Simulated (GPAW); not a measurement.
GaS (P6_3/mmc), treated twice.

```xyz
8
Lattice="3.5850 0.0000 0.0000 -1.7925 3.1047 0.0000 0.0000 0.0000 15.5000" Properties=species:S:1:pos:R:3 pbc="T T T"
Ga    0.0000    2.0698    2.6350
Ga    1.7925    1.0349   10.3850
Ga    0.0000    2.0698    5.1150
Ga    1.7925    1.0349   12.8650
S     0.0000    2.0698    9.3000
S     1.7925    1.0349    1.5500
S     0.0000    2.0698   13.9500
S     1.7925    1.0349    6.2000
```

The cell and positions come from the Crystallography Open Database and are kept as given unless a step says otherwise.

The first (GPAW, G0W0 on LDA, PAW, 3×3×1 mesh, 138 bands, screening to 50 eV, Godby-Needs plasmon pole) moved the gap on the mesh from 1.43 eV to 2.73 eV.

What gap does the second give (GPAW, G0W0 on LDA, PAW, 3×3×1 mesh, 138 bands, screening to 50 eV, full frequency, Hilbert transform)?

2.72 eV, that is −0.01 eV from the first. These two treatments agree here; that need not hold for other pole counts or grids.

These stock PAW sets were not made for GW; the filled d or f shell of Ga lies in the frozen core, which bears on start and correction.

In the G0W0 run levels were corrected at 1 k point alone, so a gap called «on the mesh» is the least over those, and an edge elsewhere would be missed.

Wall times in the study that this comes from, which may hold more runs than are used here (GPAW, LDA, GaS, 8 atoms, k-mesh 3×3×1, cutoff 450 eV), all on 4 MPI ranks of Arm Neoverse V2, shared host:

| run | bands | screening cutoff | frequencies | wall time |
| --- | --- | --- | --- | --- |
| states at fixed density | 148 | – | – | 17 s |
| G0W0 | 138 | 50 eV | plasmon pole | 9.2 s |
| G0W0 | 138 | 50 eV | full frequency | 22 s |

Each time is that of one step. Some steps read the files of earlier runs, which need not all be listed here.

[Paths, hosts, dates, memory and timing lines, banners, echoed tables and standing remarks are left out of the program output.]

[Logs are printed without paths, hosts, clocks, repeated set-up lines and the standing remarks that a program may print on its own settings, such as how far it seeks lower states.]

[Runs of the session that timed out or met a known fault of the program may be left out.]

[Hosts, paths, dates, database ids (printed as entryN), source tags and the programs' standing remarks are cut or masked in the printed files.]
